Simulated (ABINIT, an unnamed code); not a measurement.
# Quasiparticle gap of KMgF3 (Pm-3m) in ABINIT, part 2 of 3

Aim: the G0W0 gap of KMgF3 (Pm-3m) on PBE, step by step.

ABINIT 10.8.3.22 (patched build); PBE and many-body steps on it, plane waves. Known limits of the many-body steps: not at the basis limit; coarse k mesh.

So far. Step 2 (Ground state): The gap is indirect, with the least direct gap 0.33 eV higher.

## 3. Bands along the symmetry lines

Level of this step: DFT, PBE, plane waves, norm-conserving pseudopotentials (ABINIT).

Levels along a band path, at the cheap level, show where the edges lie and whether the meshes to come will hold them.

run.abi

```
acell 3*1.0 Angstrom
rprim 
  3.985900000000 0.000000000000 0.000000000000
  0.000000000000 3.985900000000 0.000000000000
  0.000000000000 0.000000000000 3.985900000000
ntypat 3
znucl 19 12 9
natom 5
typat 1 2 3 3 3
xred 
  0.500000000000 0.500000000000 0.500000000000
  0.000000000000 0.000000000000 0.000000000000
  0.500000000000 0.000000000000 0.000000000000
  0.000000000000 0.500000000000 0.000000000000
  0.000000000000 0.000000000000 0.500000000000
pp_dirpath "pseudos"
pseudos "K.upf, Mg.upf, F.upf"
ecut 38
iscf -2
irdden 1
kptopt 0
nkpt 50
kpt 
  0.00000000 0.00000000 0.00000000
  0.00000000 0.06250000 0.00000000
  0.00000000 0.12500000 0.00000000
  0.00000000 0.18750000 0.00000000
  0.00000000 0.25000000 0.00000000
  0.00000000 0.31250000 0.00000000
  0.00000000 0.37500000 0.00000000
  0.00000000 0.43750000 0.00000000
  0.00000000 0.50000000 0.00000000
  0.06250000 0.50000000 0.00000000
  0.12500000 0.50000000 0.00000000
  0.18750000 0.50000000 0.00000000
  0.25000000 0.50000000 0.00000000
  0.31250000 0.50000000 0.00000000
  0.37500000 0.50000000 0.00000000
  0.43750000 0.50000000 0.00000000
  0.50000000 0.50000000 0.00000000
  0.43750000 0.43750000 0.00000000
  0.37500000 0.37500000 0.00000000
  0.31250000 0.31250000 0.00000000
  0.25000000 0.25000000 0.00000000
  0.18750000 0.18750000 0.00000000
  0.12500000 0.12500000 0.00000000
  0.06250000 0.06250000 0.00000000
  0.00000000 0.00000000 0.00000000
  0.06250000 0.06250000 0.06250000
  0.12500000 0.12500000 0.12500000
  0.18750000 0.18750000 0.18750000
  0.25000000 0.25000000 0.25000000
  0.31250000 0.31250000 0.31250000
  0.37500000 0.37500000 0.37500000
  0.43750000 0.43750000 0.43750000
  0.50000000 0.50000000 0.50000000
  0.43750000 0.50000000 0.43750000
  0.37500000 0.50000000 0.37500000
  0.31250000 0.50000000 0.31250000
  0.25000000 0.50000000 0.25000000
  0.18750000 0.50000000 0.18750000
  0.12500000 0.50000000 0.12500000
  0.06250000 0.50000000 0.06250000
  0.00000000 0.50000000 0.00000000
  0.50000000 0.50000000 0.50000000
  0.50000000 0.50000000 0.43750000
  0.50000000 0.50000000 0.37500000
  0.50000000 0.50000000 0.31250000
  0.50000000 0.50000000 0.25000000
  0.50000000 0.50000000 0.18750000
  0.50000000 0.50000000 0.12500000
  0.50000000 0.50000000 0.06250000
  0.50000000 0.50000000 0.00000000
istwfk *1
nband 27
nbdbuf 2
tolwfr 1e-08
nstep 40
prtwf 0
prtvol 0
indata_prefix "in"
outdata_prefix "out"
tmpdata_prefix "tmp"
```

Command:

```console
$ abinit run.abi > log
```

Numbers of over 12 decimals in the logs are rounded to 6 here.

Log:

```text
.Version 10.8.3.22 of ABINIT. v10.8.2 released Aug 2026.

 Symmetries : space group Pm -3 m (#221); Bravais cP (primitive cubic)
[... echo of the input left out ...]
== DATASET  1 ==================================================================
-   mpi_nproc: 1, omp_nthreads: -1 (-1 if OMP is not activated)

--- !DatasetInfo
iteration_state: {dtset: 1, }
dimensions: {natom: 5, nkpt: 50, mband: 27, nsppol: 1, nspinor: 1, nspden: 1, mpw: 4803, }
cutoff_energies: {ecut:  38.0, pawecutdg:  -1.0, }
electrons: {nelect:   4.00000000E+01, charge:   0.00000000E+00, occopt:   1.00000000E+00, tsmear:   1.00000000E-02, }

 Real(R)+Recip(G) space primitive vectors, cartesian coordinates (Bohr,Bohr^-1):
 R(1)=  7.5322594  0.0000000  0.0000000  G(1)=  0.1327623  0.0000000  0.0000000
 R(2)=  0.0000000  7.5322594  0.0000000  G(2)=  0.0000000  0.1327623  0.0000000
 R(3)=  0.0000000  0.0000000  7.5322594  G(3)=  0.0000000  0.0000000  0.1327623
 Unit cell volume ucvol=  4.2734222E+02 bohr^3
 Angles (23,13,12)=  9.00000000E+01  9.00000000E+01  9.00000000E+01 degrees

 getcut: wavevector=  0.0000  0.0000  0.0000  ngfft=  45  45  45
         ecut(hartree)=     38.000   => boxcut(ratio)=   2.10509

--- Pseudopotential description ------------------------------------------------
- K Generated using ONCVPSP code by D. R. Hamann
- 19.00000   9.00000  171031                  znucl, zion, pspdat
12 -101130 2 -1 2222                          pspcod,pspxc,lmax,lloc,mmax
     nproj     2     2     2
  pspatm : epsatm=    8.42413758
         --- l  ekb(1:nproj) -->
             0   10.871123    0.806704
             1    4.379001    0.553647
             2   -3.405842   -1.029115
 pspatm: atomic psp has been read  and splines computed

- Mg Generated using ONCVPSP code by D. R. Hamann
- 12.00000  10.00000  171031                  znucl, zion, pspdat
12 -101130 1 -1 1510                          pspcod,pspxc,lmax,lloc,mmax
     nproj     2     2     0
  pspatm : epsatm=    9.22893308
         --- l  ekb(1:nproj) -->
[...]
pspatm: atomic psp has been read  and splines computed

- F Generated using ONCVPSP code by D. R. Hamann
-  9.00000   7.00000  171031                  znucl, zion, pspdat
12 -101130 2 -1 832                           pspcod,pspxc,lmax,lloc,mmax
     nproj     2     2     1
  pspatm : epsatm=    4.87625608
         --- l  ekb(1:nproj) -->
[...]
2   -2.441503
 pspatm: atomic psp has been read  and splines computed

--------------------------------------------------------------------------------

================================================================================
 prteigrs : about to open file out_EIG
 Non-SCF case, kpt    1 (  0.00000  0.00000  0.00000), residuals and eigenvalues=
  3.96E-09  1.09E-09  3.54E-09  9.33E-09  1.74E-09  4.09E-09  3.80E-09  5.57E-09
[...]
Non-SCF case, kpt   49 (  0.50000  0.50000  0.06250), residuals and eigenvalues=
[...]
Non-SCF case, kpt   50 (  0.50000  0.50000  0.00000), residuals and eigenvalues=
[...]
-4.7728E-02 -3.8374E-02 -1.1092E-02 -7.5418E-03 -7.5418E-03 -2.2277E-03
 -2.2277E-03  2.9572E-02  4.3233E-01  4.6049E-01  4.9568E-01  4.9568E-01
[...]
--- !ResultsGS
iteration_state: {dtset: 1, }
comment   : Summary of ground state results
lattice_vectors:
- [  7.5322594,   0.0000000,   0.0000000, ]
- [  0.0000000,   7.5322594,   0.0000000, ]
- [  0.0000000,   0.0000000,   7.5322594, ]
lattice_lengths: [   7.53226,    7.53226,    7.53226, ]
lattice_angles: [ 90.000,  90.000,  90.000, ] # degrees, (23, 13, 12)
lattice_volume:   4.2734222E+02
convergence: {deltae:  0.000E+00, res2:  0.000E+00, residm:  9.994E-09, diffor:  0.000E+00, }
etotal    :  -1.63761891E+02
entropy   :   0.00000000E+00
fermie    :   3.03224315E-02
cartesian_stress_tensor: null
pressure_GPa: null
xred      :
- [  5.0000E-01,   5.0000E-01,   5.0000E-01,  K]
- [  0.0000E+00,   0.0000E+00,   0.0000E+00, Mg]
- [  5.0000E-01,   0.0000E+00,   0.0000E+00,  F]
- [  0.0000E+00,   5.0000E-01,   0.0000E+00,  F]
- [  0.0000E+00,   0.0000E+00,   5.0000E-01,  F]
cartesian_forces: null
force_length_stats: {min: null, max: null, mean: null, }

 Integrated electronic density in atomic spheres:
 ------------------------------------------------
 Atom  Sphere_radius  Integrated_density
[...]
================================================================================

 ----iterations are completed or convergence reached----

 Mean square residual over all n,k,spin=   51.563E-10; max=  99.940E-10
 reduced coordinates (array xred) for    5 atoms
[...]
cartesian coordinates (angstrom) at end:
    1      1.992950     1.992950     1.992950
    2      0.000000     0.000000     0.000000
    3      1.992950     0.000000     0.000000
    4      0.000000     1.992950     0.000000
    5      0.000000     0.000000     1.992950
 length scales=  1.889726125908  1.889726125908  1.889726125908 bohr
              =  1.000000000000  1.000000000000  1.000000000000 angstroms
 prteigrs : about to open file out_EIG
 Eigenvalues (hartree) for nkpt=  50  k points:
 kpt#   1, nband= 27, wtk=  1.00000, kpt=  0.0000  0.0000  0.0000 (reduced coord)
[...]
kpt#   2, nband= 27, wtk=  1.00000, kpt=  0.0000  0.0625  0.0000 (reduced coord)
[...]
kpt#   3, nband= 27, wtk=  1.00000, kpt=  0.0000  0.1250  0.0000 (reduced coord)
[...]
kpt#  49, nband= 27, wtk=  1.00000, kpt=  0.5000  0.5000  0.0625 (reduced coord)
[...]
0.51463    0.51463    0.55326
 kpt#  50, nband= 27, wtk=  1.00000, kpt=  0.5000  0.5000  0.0000 (reduced coord)
[...]
-0.30751   -0.30751   -0.30102   -0.08316   -0.04773   -0.03837   -0.01109   -0.00754
  -0.00754   -0.00223   -0.00223    0.02957    0.43233    0.46049    0.49568    0.49568
   0.50121    0.50121    0.55622

== END DATASET(S) ==============================================================
================================================================================

 -outvars: echo values of variables after computation  --------
            nband          27
             nkpt          50
          spgroup         221
 [... the other variables as echoed above ...]

 Calculation completed.
```

Hardware: 1 MPI rank of Arm Neoverse V2, shared host.

Numbers from this step:

```yaml
gap: 7.354 eV
k_of_the_valence_top: 0.5, 0.5, 0.5
k_of_the_conduction_bottom: 0, 0, 0
least_direct_gap: 7.679 eV
```

The gap is 7.354 eV, as in the run before at this level.

The electronic bands at the labelled points (eV, zero at the top of the highest filled band):

| point | band 17 | band 18 | band 19 | band 20 | band 21 | band 22 | band 23 | band 24 |
| --- | --- | --- | --- | --- | --- | --- | --- | --- |
| Γ | -0.62 | -0.33 | -0.33 | -0.33 | 7.35 | 10.12 | 10.12 | 12.25 |
| halfway | -0.73 | -0.73 | -0.43 | -0.43 | 8.36 | 10.61 | 10.67 | 12.50 |
| X | -0.85 | -0.85 | -0.53 | -0.53 | 10.15 | 10.49 | 11.14 | 12.79 |
| halfway | -0.94 | -0.74 | -0.65 | -0.27 | 10.76 | 10.83 | 11.69 | 12.62 |
| M | -1.03 | -0.89 | -0.89 | -0.02 | 10.94 | 11.71 | 12.66 | 12.66 |
| halfway | -0.83 | -0.60 | -0.58 | -0.31 | 9.16 | 10.99 | 11.28 | 12.45 |
| Γ | -0.62 | -0.33 | -0.33 | -0.33 | 7.35 | 10.12 | 10.12 | 12.25 |
| halfway | -1.20 | -0.35 | -0.35 | -0.32 | 9.69 | 11.41 | 11.41 | 12.41 |
| R | -1.12 | 0.00 | 0.00 | 0.00 | 10.48 | 10.48 | 10.48 | 13.99 |
| halfway | -1.09 | -0.38 | -0.37 | -0.22 | 10.73 | 11.03 | 11.65 | 12.19 |
| X | -0.85 | -0.85 | -0.53 | -0.53 | 10.15 | 10.49 | 11.14 | 12.79 |
| jump to R | -1.12 | 0.00 | 0.00 | 0.00 | 10.48 | 10.48 | 10.48 | 13.99 |
| halfway | -1.12 | -0.31 | -0.31 | -0.01 | 10.71 | 11.15 | 11.15 | 12.43 |
| M | -1.03 | -0.89 | -0.89 | -0.02 | 10.94 | 11.71 | 12.66 | 12.66 |

## 4. Empty states on the mesh, 2×2×2 mesh, 55 bands

The sums over transitions need many empty states on a uniform mesh; this step solves for them.

run.abi

```
acell 3*1.0 Angstrom
rprim 
  3.985900000000 0.000000000000 0.000000000000
  0.000000000000 3.985900000000 0.000000000000
  0.000000000000 0.000000000000 3.985900000000
ntypat 3
znucl 19 12 9
natom 5
typat 1 2 3 3 3
xred 
  0.500000000000 0.500000000000 0.500000000000
  0.000000000000 0.000000000000 0.000000000000
  0.500000000000 0.000000000000 0.000000000000
  0.000000000000 0.500000000000 0.000000000000
  0.000000000000 0.000000000000 0.500000000000
pp_dirpath "pseudos"
pseudos "K.upf, Mg.upf, F.upf"
ecut 38
ngkpt 2 2 2
nshiftk 1
shiftk 0 0 0
kptopt 1
chksymbreak 0
iscf -2
irdden 1
istwfk *1
nband 55
nbdbuf 4
tolwfr 1e-09
nstep 60
prtvol 0
indata_prefix "in"
outdata_prefix "out"
tmpdata_prefix "tmp"
```

Command:

```console
$ abinit run.abi > log
```

Log:

```text
.Version 10.8.3.22 of ABINIT. v10.8.2 released Aug 2026.

 Symmetries : space group Pm -3 m (#221); Bravais cP (primitive cubic)
[... echo of the input left out ...]
== DATASET  1 ==================================================================
-   mpi_nproc: 1, omp_nthreads: -1 (-1 if OMP is not activated)

--- !DatasetInfo
iteration_state: {dtset: 1, }
dimensions: {natom: 5, nkpt: 4, mband: 55, nsppol: 1, nspinor: 1, nspden: 1, mpw: 4801, }
cutoff_energies: {ecut:  38.0, pawecutdg:  -1.0, }
electrons: {nelect:   4.00000000E+01, charge:   0.00000000E+00, occopt:   1.00000000E+00, tsmear:   1.00000000E-02, }

 Real(R)+Recip(G) space primitive vectors, cartesian coordinates (Bohr,Bohr^-1):
 R(1)=  7.5322594  0.0000000  0.0000000  G(1)=  0.1327623  0.0000000  0.0000000
 R(2)=  0.0000000  7.5322594  0.0000000  G(2)=  0.0000000  0.1327623  0.0000000
 R(3)=  0.0000000  0.0000000  7.5322594  G(3)=  0.0000000  0.0000000  0.1327623
 Unit cell volume ucvol=  4.2734222E+02 bohr^3
 Angles (23,13,12)=  9.00000000E+01  9.00000000E+01  9.00000000E+01 degrees

 getcut: wavevector=  0.0000  0.0000  0.0000  ngfft=  45  45  45
         ecut(hartree)=     38.000   => boxcut(ratio)=   2.10509

--- Pseudopotential description ------------------------------------------------
- K Generated using ONCVPSP code by D. R. Hamann
- 19.00000   9.00000  171031                  znucl, zion, pspdat
12 -101130 2 -1 2222                          pspcod,pspxc,lmax,lloc,mmax
     nproj     2     2     2
  pspatm : epsatm=    8.42413758
         --- l  ekb(1:nproj) -->
             0   10.871123    0.806704
             1    4.379001    0.553647
             2   -3.405842   -1.029115
 pspatm: atomic psp has been read  and splines computed

- Mg Generated using ONCVPSP code by D. R. Hamann
- 12.00000  10.00000  171031                  znucl, zion, pspdat
12 -101130 1 -1 1510                          pspcod,pspxc,lmax,lloc,mmax
     nproj     2     2     0
  pspatm : epsatm=    9.22893308
         --- l  ekb(1:nproj) -->
[...]
pspatm: atomic psp has been read  and splines computed

- F Generated using ONCVPSP code by D. R. Hamann
-  9.00000   7.00000  171031                  znucl, zion, pspdat
12 -101130 2 -1 832                           pspcod,pspxc,lmax,lloc,mmax
     nproj     2     2     1
  pspatm : epsatm=    4.87625608
         --- l  ekb(1:nproj) -->
[...]
2   -2.441503
 pspatm: atomic psp has been read  and splines computed

--------------------------------------------------------------------------------

================================================================================
 prteigrs : about to open file out_EIG
 Non-SCF case, kpt    1 (  0.00000  0.00000  0.00000), residuals and eigenvalues=
  4.24E-10  1.95E-10  1.57E-10  2.91E-10  9.14E-10  5.89E-10  4.50E-10  5.56E-10
  9.72E-11  1.70E-10  3.73E-10  3.42E-10  1.33E-10  2.37E-10  1.71E-10  1.71E-10
  1.44E-10  2.83E-10  8.50E-10  2.13E-10  5.49E-10  3.55E-10  8.50E-11  1.99E-10
[...]
8.59E-10  8.93E-11  5.08E-10  2.16E-09  1.48E-08  2.40E-06  4.86E-04
 -2.5730E+00 -1.3522E+00 -1.3522E+00 -1.3522E+00 -9.1146E-01 -7.0617E-01
 -6.8220E-01 -6.8220E-01 -3.0477E-01 -3.0477E-01 -3.0477E-01 -5.7924E-02
 -5.7924E-02 -5.7924E-02  7.5354E-03  7.5354E-03  7.5354E-03  1.8347E-02
[...]
1.1032E+00  1.1032E+00  1.1622E+00  1.1622E+00  1.1622E+00  1.1943E+00
  1.1943E+00  1.1943E+00  1.2958E+00  1.2958E+00  1.3559E+00  1.4417E+00
  1.5801E+00
 prteigrs : prtvol=0 or 1, do not print more k-points.

--- !ResultsGS
iteration_state: {dtset: 1, }
comment   : Summary of ground state results
lattice_vectors:
- [  7.5322594,   0.0000000,   0.0000000, ]
- [  0.0000000,   7.5322594,   0.0000000, ]
- [  0.0000000,   0.0000000,   7.5322594, ]
lattice_lengths: [   7.53226,    7.53226,    7.53226, ]
lattice_angles: [ 90.000,  90.000,  90.000, ] # degrees, (23, 13, 12)
lattice_volume:   4.2734222E+02
convergence: {deltae:  0.000E+00, res2:  0.000E+00, residm:  9.982E-10, diffor:  0.000E+00, }
etotal    :  -1.63761891E+02
entropy   :   0.00000000E+00
fermie    :   3.03224315E-02
cartesian_stress_tensor: null
pressure_GPa: null
xred      :
- [  5.0000E-01,   5.0000E-01,   5.0000E-01,  K]
- [  0.0000E+00,   0.0000E+00,   0.0000E+00, Mg]
- [  5.0000E-01,   0.0000E+00,   0.0000E+00,  F]
- [  0.0000E+00,   5.0000E-01,   0.0000E+00,  F]
- [  0.0000E+00,   0.0000E+00,   5.0000E-01,  F]
cartesian_forces: null
force_length_stats: {min: null, max: null, mean: null, }

 Integrated electronic density in atomic spheres:
 ------------------------------------------------
 Atom  Sphere_radius  Integrated_density
[...]
================================================================================

 ----iterations are completed or convergence reached----

 Mean square residual over all n,k,spin=   40.934E-11; max=  99.817E-11
 reduced coordinates (array xred) for    5 atoms
[...]
0.000000000000      0.500000000000      0.000000000000
       0.000000000000      0.000000000000      0.500000000000

 cartesian coordinates (angstrom) at end:
    1      1.992950     1.992950     1.992950
    2      0.000000     0.000000     0.000000
    3      1.992950     0.000000     0.000000
    4      0.000000     1.992950     0.000000
    5      0.000000     0.000000     1.992950
 length scales=  1.889726125908  1.889726125908  1.889726125908 bohr
              =  1.000000000000  1.000000000000  1.000000000000 angstroms
 prteigrs : about to open file out_EIG
 Eigenvalues (hartree) for nkpt=   4  k points:
 kpt#   1, nband= 55, wtk=  0.12500, kpt=  0.0000  0.0000  0.0000 (reduced coord)
[...]
0.73901    0.82475    0.82475    0.94193    0.94193    0.94193    0.95852    0.95852
   0.95852    1.00106    1.10317    1.10317    1.16221    1.16221    1.16221    1.19429
   1.19429    1.19429    1.29579    1.29579    1.35589    1.44168    1.58014
 prteigrs : prtvol=0 or 1, do not print more k-points.

== END DATASET(S) ==============================================================
================================================================================

 -outvars: echo values of variables after computation  --------
            nband          55
             nkpt           4
          spgroup         221
 [... the other variables as echoed above ...]

 Calculation completed.
```

Hardware: 1 MPI rank.

This step gave:

- gap: 7.354 eV
- k of the valence top: 0.5, 0.5, 0.5
- k of the conduction bottom: 0, 0, 0
- least direct gap: 7.679 eV
- k points computed: 4
- lowest point of the top converged band, above the valence top: 31.70 eV

On this mesh the gap is 7.354 eV.

## 5. Screening, 2×2×2 mesh, 51 bands, screening to 98 eV

The RPA dielectric matrix is built and inverted for each q.

This step: RPA screening on PBE, plane waves, norm-conserving pseudopotentials.

run.abi: that of step 4 with these lines changed.

```diff
@@ -23,10 +23,11 @@
 chksymbreak 0
-iscf -2
-irdden 1
 istwfk *1
-nband 55
-nbdbuf 4
-tolwfr 1e-09
-nstep 60
-prtvol 0
+occopt 1
+irdwfk 1
+optdriver 3
+nband 51
+ecuteps 3.6
+inclvkb 2
+awtr 1
+symchi 1
 indata_prefix "in"
```

Command:

```console
$ abinit run.abi > log
```

Log:

```text
.Version 10.8.3.22 of ABINIT. v10.8.2 released Aug 2026.

 Symmetries : space group Pm -3 m (#221); Bravais cP (primitive cubic)
[... echo of the input left out ...]
== DATASET  1 ==================================================================
-   mpi_nproc: 1, omp_nthreads: -1 (-1 if OMP is not activated)

--- !DatasetInfo
iteration_state: {dtset: 1, }
dimensions: {natom: 5, nkpt: 4, mband: 51, nsppol: 1, nspinor: 1, nspden: 1, mpw: 4801, }
cutoff_energies: {ecut:  38.0, pawecutdg:  -1.0, }
electrons: {nelect:   4.00000000E+01, charge:   0.00000000E+00, occopt:   1.00000000E+00, tsmear:   1.00000000E-02, }

 SCREENING: Calculation of the susceptibility and dielectric matrices

 Based on a program developped by R.W. Godby, V. Olevano, G. Onida, and L. Reining.
 Incorporated in ABINIT by V. Olevano, G.-M. Rignanese, and M. Torrent.
.Using double precision arithmetic ; gwpc =  8

[... cell and pseudopotentials left out ...]
--------------------------------------------------------------------------------

 ==== K-mesh for the wavefunctions ====
 Number of points in the irreducible wedge :     4
[... list of points left out ...]
 Together with 48 symmetry operations and time-reversal symmetry
 yields     8 points in the full Brillouin Zone.

 ==== Q-mesh for the screening function ====
 Number of points in the irreducible wedge :     4
[... list of points left out ...]
 Together with 48 symmetry operations and time-reversal symmetry
 yields     8 points in the full Brillouin Zone.

 setmesh: FFT mesh size selected  =    27x   27x   27
          total number of points  =        19683

 vcoul_init : cutoff-mode = AUXILIARY_FUNCTION
 q-points for optical limit:   1
     1)      0.000010    0.000020    0.000030

- screening: taking advantage of time-reversal symmetry
- Maximum band index for partially occupied states nbvw = 20
- Remaining bands to be divided among processors   nbcw = 31
- Number of bands treated by each node ~31

 Number of electrons calculated from density =   40.0000; Expected =   40.0000
 average of density, n =  0.093602
 r_s =    1.3663
 omega_plasma =   29.5119 [eV]

 calculating chi0 at frequencies [eV] :
  1    0.000000E+00    0.000000E+00
  2    0.000000E+00    2.951194E+01

--------------------------------------------------------------------------------
  q-point number  1        q = ( 0.000000, 0.000000, 0.000000) [r.l.u.]
--------------------------------------------------------------------------------
[... chi0 elements left out ...]
 For q-point:  0.000010 0.000020 0.000030
  dielectric constant =   1.9973
  dielectric constant without local fields =   2.1162

  Average fulfillment of the sum rule on Im[epsilon] for q-point    1 :     24.48  [%]
[... wings left out ...]
  q-point number  2        q = ( 0.500000, 0.000000, 0.000000) [r.l.u.]
--------------------------------------------------------------------------------
[... chi0 elements left out ...]
  Average fulfillment of the sum rule on Im[epsilon] for q-point    2 :     32.15  [%]

 [... 2 further q-points ...]
```

The job ended (1 MPI rank).

This step gave:

```yaml
eps_infinity_with_local_fields_on_this_mesh_along_the_program_s_q_direction: 1.997
the_same_without_local_fields: 2.116
plasma_frequency: 29.51 eV
plane_waves_in_the_screening_matrix: 147
```

Local fields lower ε∞ by 6 %. On a Γ-centred mesh this coarse the value itself is usually too large, while a short band sum pulls it down.

(Continued in part 3 of 3.)

[Paths, hosts, dates, memory and timing lines, banners, echoed tables and standing remarks are left out of the program output.]

[Logs are printed without paths, hosts, clocks, repeated set-up lines and the standing remarks that a program may print on its own settings, such as how far it seeks lower states.]

[Runs of the session that timed out or met a known fault of the program may be left out.]

[Hosts, paths, dates, database ids (printed as entryN), source tags and the programs' standing remarks are cut or masked in the printed files.]

[G0W0 gaps are taken among the corrected bands and points alone; a level outside them can change the order at an edge.]

[Where the unnamed code stands beside ABINIT at settings called matched, ABINIT's density can come from a denser mesh and the files from another edition; pairs whose starting gaps differed by over 0.03 eV were left out, so agreement reads better than it is.]
